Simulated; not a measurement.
# Angle-resolved view of trilayer T-CdCl2, part 3 of 4

Wanted: the bands by layer, the work function or ionisation potential, and valence spectra of trilayer T-CdCl2. Spin–orbit coupling is left out of the bands unless a step names it.

DFT, PBEsol, plane-wave PAW, default files, scalar-relativistic.

So far, gap on the k-mesh (eV): step 2 (relaxing the atoms) 3.55; step 3 (layer-resolved bands, DOS and potential) 3.55.

## Step 4: Field of 0.05 V/Å

A field of 0.05 V/Å is put across the sheets, as a gate would, with the atoms held; the dipole correction keeps the images out.

input.yaml

```yaml
crystal:
  lattice:
    - [3.8500000002, 0.0, 0.0]
    - [-1.9250000001, 3.3341978048, 0.0]
    - [0.0, 0.0, 29.55]
  atoms:
    - { symbol: Cl, position: [0.6666666667, 0.3333333333, 0.7360822048] }
    - { symbol: Cd, position: [0.0, 0.0, 0.6886179758] }
    - { symbol: Cl, position: [0.3333333333, 0.6666666667, 0.6414857309] }
    - { symbol: Cl, position: [0.0, 0.0, 0.5472040725] }
    - { symbol: Cd, position: [0.3333333333, 0.6666666667, 0.5] }
    - { symbol: Cl, position: [0.6666666667, 0.3333333333, 0.4527959275] }
    - { symbol: Cl, position: [0.3333333333, 0.6666666667, 0.3585142691] }
    - { symbol: Cd, position: [0.6666666667, 0.3333333333, 0.3113820242] }
    - { symbol: Cl, position: [0.0, 0.0, 0.2639177952] }
kpoints:
  mp_grid: { grid: [12, 12, 1] }
  band_path:
    path:
      - [0.3333333333333, 0.3333333333333, 0.0]
      - [0.0, 0.0, 0.0]
      - [0.5, 0.0, 0.0]
      - [0.3333333333333, 0.3333333333333, 0.0]
    npoints: 16
scf:
  occupations: { method: fermi_dirac, width: 0.02 }
  n_extra_bands: 13
hamiltonian:
  xc: pbesol
  pseudopotentials: { kind: paw }
output:
  forces: true
  write_potential: true
  volumetric_format: []
  fatbands: true
efield:
  axis: 3
  dipole_correction: true
  amplitude: 0.05
```

Run with:

```sh
$ dft run input.yaml --threads 4 --pin off --max-ram 11264MiB --backend cpu --events-out ev --progress --plain --runs-dir out
```

Numbers of over 12 decimals in the logs are rounded to 6 here.

Output:

```text
[...]
Crystal: 9 atoms, lattice volume = 379.323 Å³
Basis set: ecut = 420 eV, 7407 PW (Γ), exchange–correlation on 54×54×400 points (8 copies of the dense FFT grid, shifted against one another)
Bands: 64, of which v1, the nominal top of the filled ones, is band 51 counted from 1 (50 counted from 0)
Symmetry: 6 space group operations
k-points: 19 of 144 (time reversal used)
[...]
SCF iter   1: F=—  HF=-30928.446983 eV  |F-HF|=—  |Δ(HF+E_count)|=         —  Δρ=2.45e-2  dr2=5.02e0  ethr=3.10e-3  p=0.055 e·Å  D=2.63e-2 V/Å  ΔV_dip=-0.78 eV  dr2_dipole=5.30e-4  V_vac-E_F(+/−)=6.11/5.58 eV  ⟨swp⟩=9.5  Hψ=5533  notcnv=0  defer=11
efield: sawtooth ramp at fractional position 0.9500 (placed from the atoms, in the widest stretch of the axis that holds none; the zero of the levels goes with the place), width 0.1000; the density the first Hamiltonian is built on has a dipole p = 0.055 e·Å; the dipole correction subtracts the counter field D = 2.63e-2 V/Å, which shifts the + side's vacuum level by -0.78 eV against the − side's; the planar-averaged density in the ramp window peaks in size at 2.8e-7 e/Å³
[...]
SCF iter   2: F=—  HF=-30926.900043 eV  |F-HF|=—  |Δ(HF+E_count)|=    1.55e0  Δρ=1.13e-2  dr2=4.81e-1  ethr=3.10e-3  p=0.046 e·Å  D=2.20e-2 V/Å  ΔV_dip=-0.65 eV  dr2_dipole=2.70e-5  V_vac-E_F(+/−)=6.28/5.63 eV  ⟨swp⟩=3.4  Hψ=2213  notcnv=0  defer=117
[...]
SCF iter   9: F=-30926.763859 eV  HF=-30926.763859 eV  |F-HF|=1.17e-9  |Δ(HF+E_count)|=   3.46e-8  Δρ=9.79e-7  dr2=3.32e-9  ethr=9.80e-11  p=0.041 e·Å  D=1.97e-2 V/Å  ΔV_dip=-0.58 eV  dr2_dipole=1.68e-13  V_vac-E_F(+/−)=6.36/5.64 eV  ⟨swp⟩=10.8  Hψ=7708  notcnv=0
the search or the solves at the SCF's close seem to have found levels that the self-consistency loop had missed (the run counts 1). By its estimate they hold under 1e-12 electrons; where the run keeps them, the occupations were computed again with them
SCF 1 converged in 9 iterations: F = -30926.763859 eV  dr2 = 3.32e-9
[...]
efield: sawtooth ramp at fractional position 0.9500 (kept from the solve that this one continues, or follows in the run), width 0.1000; the density the first Hamiltonian is built on has a dipole p = 0.041 e·Å; the dipole correction subtracts the counter field D = 1.97e-2 V/Å, which shifts the + side's vacuum level by -0.58 eV against the − side's; the planar-averaged density in the ramp window peaks in size at 2.7e-7 e/Å³
SCF converged after 9 iterations
Free energy (F): -30926.763859 eV
[...]
Internal energy: -30926.763859 eV  (E = F + TS)
E sigma→0 (E₀):  -30926.763859 eV
Fermi energy:    0.876990 eV
Dipole field:    D = 0.019699 V/Å  (p = 0.041294 e·Å, saw-weighted, corrected)
Work function:   not extracted (applied field tilts the vacuum); planar V_es + V_field profile in the machine report
Levels:          The Fermi level and band energies are counted from a zero that moves with the ramp; work functions are not
[...]
--- Forces (eV/Å), atoms counted from 1 ---
  atom   1  Cl     0.00000000    -0.00000000     0.04817321
  atom   2  Cd     0.00000000     0.00000000     0.06474988
  atom   3  Cl     0.00000000     0.00000000     0.00426567
  atom   4  Cl     0.00000000    -0.00000000    -0.03186654
  atom   5  Cd     0.00000000     0.00000000     0.02491936
  atom   6  Cl     0.00000000     0.00000000     0.00694814
  atom   7  Cl     0.00000000    -0.00000000    -0.02914830
  atom   8  Cd    -0.00000000    -0.00000000    -0.01508706
  atom   9  Cl     0.00000000     0.00000000    -0.07295456
  max |Σ_I F_I| component: 1.87e-7 eV/Å
--- Band table (eV; the first three rows and the last of 19) ---
  k-point 0: bands = [... 47 lower, -1.0952, -1.0952, -0.9806, -0.9806, 2.6002, 3.0240, 3.5129, 4.9381, ... 9 higher]
  k-point 1: bands = [... 47 lower, -1.1506, -1.1007, -1.0980, -0.9845, 2.8397, 3.2079, 3.6326, 5.1759, ... 9 higher]
  k-point 2: bands = [... 47 lower, -1.2230, -1.1104, -1.0511, -0.9887, 3.3750, 3.6176, 3.8804, 5.6753, ... 9 higher]
  k-point 18: bands = [... 47 lower, -1.3991, -1.2470, -1.2282, -1.1588, 4.3389, 4.4210, 4.5107, 7.2357, ... 9 higher]
```

Wall time 45 s (4 threads of Arm Neoverse V2, shared host); peak memory 1.1 GiB.

This step gave:

- free energy: -30926.7639 eV
- Fermi energy: 0.8770 eV
- symmetry operations: 6
- gap on the k-mesh: 3.527 eV
- gap on the path: 3.523 eV
- least direct gap on the path: 3.581 eV
- valence top on path: 0.0035 eV
- dipole of the cell along the normal: 0.041 e*A

Electronic bands along the path, in eV, zero at the valence-band maximum; v1 is the highest filled band, c1 the lowest empty one:

```
  point     v4     v3     v2     v1    c1    c2
      K  -0.47  -0.32  -0.30  -0.23  5.27  5.35
halfway  -0.47  -0.33  -0.18  -0.01  4.96  5.03
      Γ  -0.17  -0.17  -0.05  -0.05  3.53  3.95
halfway  -0.32  -0.19  -0.08  -0.06  4.75  4.86
      M  -0.28  -0.19  -0.04   0.00  4.47  4.72
halfway  -0.39  -0.32  -0.16  -0.07  4.88  5.07
      K  -0.47  -0.32  -0.30  -0.23  5.27  5.35
```

Side by side:

```
              quantity  this run  base run  difference
gap on the k-mesh (eV)    3.5268    3.5531     -0.0263
```

On this path the gap is indirect, 3.52 eV, with the valence top between K and Γ and the conduction bottom at Γ. The least direct gap is 3.58 eV.

## Step 5: Field of 0.1 V/Å

A field of 0.1 V/Å is put across the sheets, as a gate would, with the atoms held; the dipole correction keeps the images out.

Changes to input.yaml since step 4:

```diff
@@ -38,2 +38,2 @@
   dipole_correction: true
-  amplitude: 0.05
+  amplitude: 0.1
```

Output:

```text
[...]
Crystal: 9 atoms, lattice volume = 379.323 Å³
Basis set: ecut = 420 eV, 7407 PW (Γ), exchange–correlation on 54×54×400 points (8 copies of the dense FFT grid, shifted against one another)
Bands: 64, of which v1, the nominal top of the filled ones, is band 51 counted from 1 (50 counted from 0)
Symmetry: 6 space group operations
k-points: 19 of 144 (time reversal used)
[...]
SCF iter   1: F=—  HF=-30928.451168 eV  |F-HF|=—  |Δ(HF+E_count)|=         —  Δρ=2.45e-2  dr2=5.02e0  ethr=3.10e-3  p=0.110 e·Å  D=5.27e-2 V/Å  ΔV_dip=-1.56 eV  dr2_dipole=2.11e-3  V_vac-E_F(+/−)=6.35/5.31 eV  ⟨swp⟩=9.4  Hψ=5518  notcnv=0  defer=11
[...]
SCF iter   9: F=-30926.766956 eV  HF=-30926.766956 eV  |F-HF|=8.55e-10  |Δ(HF+E_count)|=   3.19e-8  Δρ=1.09e-6  dr2=4.26e-9  ethr=9.80e-11  p=0.083 e·Å  D=3.94e-2 V/Å  ΔV_dip=-1.16 eV  dr2_dipole=5.71e-13  V_vac-E_F(+/−)=6.70/5.26 eV  ⟨swp⟩=10.7  Hψ=7723  notcnv=0
SCF 1 converged in 9 iterations: F = -30926.766956 eV  dr2 = 4.26e-9
[...]
SCF converged after 9 iterations
Free energy (F): -30926.766956 eV
[...]
Internal energy: -30926.766956 eV  (E = F + TS)
E sigma→0 (E₀):  -30926.766956 eV
Fermi energy:    0.884606 eV
Dipole field:    D = 0.039400 V/Å  (p = 0.082593 e·Å, saw-weighted, corrected)
Work function:   not extracted (applied field tilts the vacuum); planar V_es + V_field profile in the machine report
[...]
--- Forces (eV/Å), atoms counted from 1 ---
  atom   1  Cl     0.00000000    -0.00000000     0.03600805
  atom   2  Cd     0.00000000     0.00000000     0.08959368
  atom   3  Cl     0.00000000     0.00000000    -0.00838015
  atom   4  Cl     0.00000000    -0.00000000    -0.04412192
  atom   5  Cd     0.00000000     0.00000000     0.04983742
  atom   6  Cl     0.00000000     0.00000000    -0.00571369
  atom   7  Cl    -0.00000000    -0.00000000    -0.04138615
  atom   8  Cd     0.00000000     0.00000000     0.00973071
  atom   9  Cl     0.00000000     0.00000000    -0.08556925
  max |Σ_I F_I| component: 1.29e-6 eV/Å
--- Band table (eV; the first three rows and the last of 19) ---
  k-point 0: bands = [... 47 lower, -1.0992, -1.0992, -0.8991, -0.8991, 2.5718, 3.0305, 3.5333, 4.8630, ... 9 higher]
  k-point 1: bands = [... 47 lower, -1.1224, -1.1055, -1.0326, -0.9044, 2.8075, 3.2151, 3.6561, 5.1005, ... 9 higher]
  k-point 2: bands = [... 47 lower, -1.2910, -1.1167, -1.0252, -0.9123, 3.3297, 3.6241, 3.9178, 5.6060, ... 9 higher]
  k-point 18: bands = [... 47 lower, -1.3848, -1.2637, -1.1506, -1.0891, 4.2528, 4.4207, 4.5964, 7.1908, ... 9 higher]
```

The job ended after 43 s (4 threads; peak memory 1.1 GiB).

This step gave:

| Property | Result |
| --- | --- |
| free energy | -30926.7670 eV |
| Fermi energy | 0.8846 eV |
| gap on the k-mesh | 3.457 eV |
| gap on the path | 3.455 eV |
| least direct gap on the path | 3.471 eV |
| valence top on path | 0.0017 eV |
| dipole of the cell along the normal | 0.083 e*A |

The electronic bands at the labelled points (eV, zero at the valence-band maximum; v1 is the highest filled band, c1 the lowest empty one):

| point | v4 | v3 | v2 | v1 | c1 | c2 |
| --- | --- | --- | --- | --- | --- | --- |
| K | -0.50 | -0.38 | -0.27 | -0.20 | 5.14 | 5.31 |
| halfway | -0.53 | -0.31 | -0.22 | -0.01 | 4.83 | 4.99 |
| Γ | -0.21 | -0.21 | -0.01 | -0.01 | 3.46 | 3.92 |
| halfway | -0.42 | -0.24 | -0.09 | -0.03 | 4.63 | 4.81 |
| M | -0.33 | -0.24 | -0.02 | -0.01 | 4.39 | 4.68 |
| halfway | -0.44 | -0.35 | -0.17 | -0.06 | 4.79 | 5.03 |
| K | -0.50 | -0.38 | -0.27 | -0.20 | 5.14 | 5.31 |

The two runs compared:

| quantity | this run | base run | difference |
| --- | --- | --- | --- |
| gap on the k-mesh (eV) | 3.4567 | 3.5531 | -0.0965 |

The two runs differ clearly in the gap on the k-mesh: 3.46 eV against 3.55 eV.

## Step 6: Field of 0.2 V/Å

A field of 0.2 V/Å is put across the sheets, as a gate would, with the atoms held; the dipole correction keeps the images out.

Changes to input.yaml since step 5:

```diff
@@ -38,2 +38,2 @@
   dipole_correction: true
-  amplitude: 0.1
+  amplitude: 0.2
```

Output:

```text
[...]
Crystal: 9 atoms, lattice volume = 379.323 Å³
Basis set: ecut = 420 eV, 7407 PW (Γ), exchange–correlation on 54×54×400 points (8 copies of the dense FFT grid, shifted against one another)
Bands: 64, of which v1, the nominal top of the filled ones, is band 51 counted from 1 (50 counted from 0)
Symmetry: 6 space group operations
k-points: 19 of 144 (time reversal used)
[...]
SCF iter   1: F=—  HF=-30928.467706 eV  |F-HF|=—  |Δ(HF+E_count)|=         —  Δρ=2.45e-2  dr2=5.02e0  ethr=3.10e-3  p=0.221 e·Å  D=1.05e-1 V/Å  ΔV_dip=-3.11 eV  dr2_dipole=8.47e-3  V_vac-E_F(+/−)=6.84/4.76 eV  ⟨swp⟩=9.3  Hψ=5509  notcnv=0  defer=15
[...]
SCF iter   9: F=-30926.779345 eV  HF=-30926.779345 eV  |F-HF|=1.19e-9  |Δ(HF+E_count)|=   4.10e-8  Δρ=1.11e-6  dr2=4.35e-9  ethr=9.80e-11  p=0.165 e·Å  D=7.88e-2 V/Å  ΔV_dip=-2.33 eV  dr2_dipole=1.04e-15  V_vac-E_F(+/−)=7.36/4.49 eV  ⟨swp⟩=11.1  Hψ=7873  notcnv=0
SCF 1 converged in 9 iterations: F = -30926.779345 eV  dr2 = 4.35e-9
[...]
WARN: The output density's exchange-correlation potential varies sharply where the density is thin. Do not read a vacuum level from v_tot or v_xc, or from such a field of the output density. On a cell that repeats whose density bears no net charge and no dipole along the vacuum's axis use v_es (v_loc + v_h of the components); under efield.dipole_correction with no amplitude use v_es + v_field, which holds any externa [...]
SCF converged after 9 iterations
Free energy (F): -30926.779345 eV
[...]
Internal energy: -30926.779345 eV  (E = F + TS)
E sigma→0 (E₀):  -30926.779345 eV
Fermi energy:    0.905453 eV
Dipole field:    D = 0.078809 V/Å  (p = 0.165204 e·Å, saw-weighted, corrected)
Work function:   not extracted (applied field tilts the vacuum); planar V_es + V_field profile in the machine report
[...]
--- Forces (eV/Å), atoms counted from 1 ---
  atom   1  Cl     0.00000000    -0.00000000     0.01214347
  atom   2  Cd     0.00000000     0.00000000     0.13926493
  atom   3  Cl    -0.00000000     0.00000000    -0.03405139
  atom   4  Cl     0.00000000    -0.00000000    -0.06821618
  atom   5  Cd     0.00000000     0.00000000     0.09965361
  atom   6  Cl     0.00000000     0.00000000    -0.03143350
  atom   7  Cl     0.00000000    -0.00000000    -0.06545667
  atom   8  Cd     0.00000000     0.00000000     0.05934367
  atom   9  Cl     0.00000000     0.00000000    -0.11125085
  max |Σ_I F_I| component: 2.90e-6 eV/Å
--- Band table (eV; the first three rows and the last of 19) ---
  k-point 0: bands = [... 47 lower, -1.0952, -1.0952, -0.7273, -0.7273, 2.4741, 3.0466, 3.6086, 4.6966, ... 9 higher]
  k-point 1: bands = [... 47 lower, -1.1026, -1.0436, -0.8706, -0.7339, 2.7006, 3.2310, 3.7414, 4.9323, ... 9 higher]
  k-point 2: bands = [... 47 lower, -1.2429, -1.1164, -0.9379, -0.7451, 3.1968, 3.6327, 4.0374, 5.4347, ... 9 higher]
  k-point 18: bands = [... 47 lower, -1.3756, -1.2713, -0.9908, -0.9277, 4.0803, 4.4199, 4.7672, 7.0802, ... 9 higher]
```

It took 42 s on 4 threads; peak memory 1.1 GiB; 2.8 min of CPU time.

This step gave:

```yaml
free_energy: -30926.7793 eV
fermi_energy: 0.9055 eV
gap_on_the_k_mesh: 3.201 eV
gap_on_the_path: 3.201 eV
least_direct_gap_on_the_path: 3.201 eV
valence_top_on_path: 0 eV
dipole_of_the_cell_along_the_normal: 0.165 e*A
```

Electronic bands along the path, in eV, zero at the valence-band maximum; v1 is the highest filled band, c1 the lowest empty one:

```csv
point,v4,v3,v2,v1,c1,c2
K,-0.65,-0.54,-0.26,-0.20,4.81,5.15
halfway,-0.65,-0.46,-0.27,-0.05,4.50,4.83
Γ,-0.37,-0.37,0.00,0.00,3.20,3.77
halfway,-0.60,-0.40,-0.15,-0.02,4.31,4.65
M,-0.49,-0.41,-0.05,-0.02,4.11,4.51
halfway,-0.61,-0.50,-0.21,-0.08,4.49,4.87
K,-0.65,-0.54,-0.26,-0.20,4.81,5.15
```

The two runs compared:

| quantity | this run | base run | difference |
| --- | --- | --- | --- |
| gap on the k-mesh (eV) | 3.2014 | 3.5531 | -0.352 |

The two runs differ clearly in the gap on the k-mesh: 3.20 eV against 3.55 eV.

## Step 7: Field of 0.3 V/Å

A field of 0.3 V/Å is put across the sheets, as a gate would, with the atoms held; the dipole correction keeps the images out.

Changes to input.yaml since step 6:

```diff
@@ -38,2 +38,2 @@
   dipole_correction: true
-  amplitude: 0.2
+  amplitude: 0.3
```

Output:

```text
[...]
Crystal: 9 atoms, lattice volume = 379.323 Å³
Basis set: ecut = 420 eV, 7407 PW (Γ), exchange–correlation on 54×54×400 points (8 copies of the dense FFT grid, shifted against one another)
Bands: 64, of which v1, the nominal top of the filled ones, is band 51 counted from 1 (50 counted from 0)
Symmetry: 6 space group operations
k-points: 19 of 144 (time reversal used)
[...]
SCF iter   1: F=—  HF=-30928.495376 eV  |F-HF|=—  |Δ(HF+E_count)|=         —  Δρ=2.45e-2  dr2=5.02e0  ethr=3.10e-3  p=0.331 e·Å  D=1.58e-1 V/Å  ΔV_dip=-4.67 eV  dr2_dipole=1.91e-2  V_vac-E_F(+/−)=7.34/4.21 eV  ⟨swp⟩=9.3  Hψ=5473  notcnv=0  defer=17
[...]
SCF iter   9: F=-30926.799998 eV  HF=-30926.799998 eV  |F-HF|=1.40e-9  |Δ(HF+E_count)|=   4.72e-8  Δρ=1.15e-6  dr2=4.69e-9  ethr=9.80e-11  p=0.248 e·Å  D=1.18e-1 V/Å  ΔV_dip=-3.49 eV  dr2_dipole=2.79e-13  V_vac-E_F(+/−)=8.04/3.73 eV  ⟨swp⟩=11.2  Hψ=7961  notcnv=0
[...]
SCF 1 converged in 9 iterations: F = -30926.799998 eV  dr2 = 4.69e-9
[...]
SCF converged after 9 iterations
Free energy (F): -30926.799998 eV
[...]
Internal energy: -30926.799998 eV  (E = F + TS)
E sigma→0 (E₀):  -30926.799998 eV
Fermi energy:    0.923097 eV
Dipole field:    D = 0.118237 V/Å  (p = 0.247857 e·Å, saw-weighted, corrected)
Work function:   not extracted (applied field tilts the vacuum); planar V_es + V_field profile in the machine report
[...]
--- Forces (eV/Å), atoms counted from 1 ---
  atom   1  Cl     0.00000000    -0.00000000    -0.01110517
  atom   2  Cd     0.00000000     0.00000000     0.18892537
  atom   3  Cl     0.00000000     0.00000000    -0.06023606
  atom   4  Cl     0.00000000    -0.00000000    -0.09173974
  atom   5  Cd     0.00000000     0.00000000     0.14941685
  atom   6  Cl     0.00000000     0.00000000    -0.05767079
  atom   7  Cl    -0.00000000    -0.00000000    -0.08896912
  atom   8  Cd     0.00000000     0.00000000     0.10890370
  atom   9  Cl     0.00000000     0.00000000    -0.13752984
  max |Σ_I F_I| component: 4.81e-6 eV/Å
--- Band table (eV; the first three rows and the last of 19) ---
  k-point 0: bands = [... 47 lower, -1.0782, -0.9837, -0.5519, -0.5519, 2.3433, 3.0579, 3.7173, 4.5246, ... 9 higher]
  k-point 1: bands = [... 47 lower, -1.0897, -0.9335, -0.6991, -0.5594, 2.5620, 3.2406, 3.8605, 4.7559, ... 9 higher]
  k-point 2: bands = [... 47 lower, -1.1095, -1.0744, -0.8215, -0.5727, 3.0404, 3.6347, 4.1838, 5.2358, ... 9 higher]
  k-point 18: bands = [... 47 lower, -1.3763, -1.2647, -0.8295, -0.7554, 3.9075, 4.4184, 4.9373, 6.9480, ... 9 higher]
```

The job ended after 43 s (4 threads; peak memory 1.1 GiB; 2.8 min of CPU time).

Numbers from this step:

```
free energy                         : -30926.8000 eV
Fermi energy                        : 0.9231 eV
gap on the k-mesh                   : 2.895 eV
gap on the path                     : 2.895 eV
least direct gap on the path        : 2.895 eV
dipole of the cell along the normal : 0.248 e*A
```

(Continued in part 4 of 4.)

[Logs are printed without paths, hosts, clocks, repeated set-up lines and the standing remarks that a program may print on its own settings, such as how far it seeks lower states.]

[Hosts, paths, dates, database ids (printed as entryN), source tags and the programs' standing remarks are cut or masked in the printed files.]

[Maps of the electrostatic potential energy from the program leave out the sawtooth potential of an applied field or a dipole correction, so their vacuum need not be flat; work functions include it.]
